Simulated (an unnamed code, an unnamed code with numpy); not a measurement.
# ZnO (zincite): gap shift against temperature, fitted and tested on a withheld row

System: ZnO (zincite), 2 Zn and 2 O in the cell, space group P6_3mc. Cell as run: a = 3.249, b = 3.249, c = 5.206 Å, angles 90.0, 90.0, 120.0°, 4 atoms. From the study “Electron–phonon renormalisation of the gap of ZnO (zincite)”.

Method: DFT PBE, scalar-relativistic, plane waves, PAW (unnamed code). Settings shared by all rows: cutoff 420 eV. The expansion comes from force constants on a 3×3×2 mesh, too coarse for the soft acoustic modes that set it at low temperature. The cell is held at the given size, where this functional leaves a pressure of 4.9 GPa; gaps, masses and elastic constants belong to that cell.

Zone-centre optical modes alone, quadratic order; the 4 highest of 6 sets.

The table, with one value held back:

| temperature (K) | gap shift (meV) |
| --- | --- |
| 0 | 13.5 |
| 100 | ? |
| 200 | 16.2 |
| 300 | 20.6 |
| 400 | 25.7 |
| 600 | 36.8 |
| 800 | 48.2 |

**Question.** Choose a law, fit it, and give the withheld gap shift (temperature = 100 K).

**Law.** Each mode shifts a level in proportion to n + 1/2, with n its Bose–Einstein occupation. With one effective oscillator the shift is a straight line in n = 1/(exp(Θ/T) − 1); trying Θ in steps of 10 K on the rows given, the residuals are least at Θ = 490 K. In symbols, ΔE = c0 + c1 n, with gap shift in meV.

**Fit.** Least squares on 6 rows: the means are 0.454707 for n and 26.8333 for the value; the sums about the means are Sxx = 1.02764 and Sxy = 30.1887. So c1 = Sxy/Sxx = 29.377 and c0 = 26.8333 − c1 × 0.454707 = 13.476.

| temperature (K) | n | computed | fit | computed − fit |
| --- | --- | --- | --- | --- |
| 0 | 0 | 13.5 | 13.48 | 0.02 |
| 200 | 0.094443 | 16.2 | 16.25 | -0.05 |
| 300 | 0.24266 | 20.6 | 20.60 | 0.00 |
| 400 | 0.41594 | 25.7 | 25.70 | 0.00 |
| 600 | 0.7918 | 36.8 | 36.74 | 0.06 |
| 800 | 1.1834 | 48.2 | 48.24 | -0.04 |

With one oscillator the zero-point shift would be half of c1, 14.7 meV; the intercept gives 13.5 meV.

**Prediction.** At temperature = 100 K, n = 0.0075025, so the law predicts 13.70 meV. The computed value is 13.7 meV, within one unit of its last digit of the prediction. The row lies between fitted rows, so this is an interpolation. The miss is of the size of the rounding of the printed values.

Wall times in the study that this comes from, which may hold more runs than are used here (unnamed code, PBE, ZnO, 4 atoms, cutoff 420 eV), all on 4 threads of Intel Xeon 6975P-C (Granite Rapids), shared host:

| run | k-mesh | dense mesh | runs | wall time |
| --- | --- | --- | --- | --- |
| SCF | 6×6×4 | – | 1 | 0.38 s |
| relaxation of atoms | 9×9×6 | – | 1 | 3.1 s |
| SCF, dense-mesh levels and bands, from a saved state | 9×9×6 | 18×18×8 | 1 | 2.8 s |
| SCF and states at listed k-points, from a saved state | 9×9×6 | – | 2 | 0.71 to 1.8 s each |
| DFPT phonons | 9×9×6 | – | 1 | 31 s |
| SCF and states at listed k-points | 9×9×6 | – | 8 | 0.99 to 3 s each |

Each time is that of one step. Some steps read the files of earlier runs, which need not all be listed here.

[Hosts, paths, dates, database ids (printed as entryN), source tags and the programs' standing remarks are cut or masked in the printed files.]
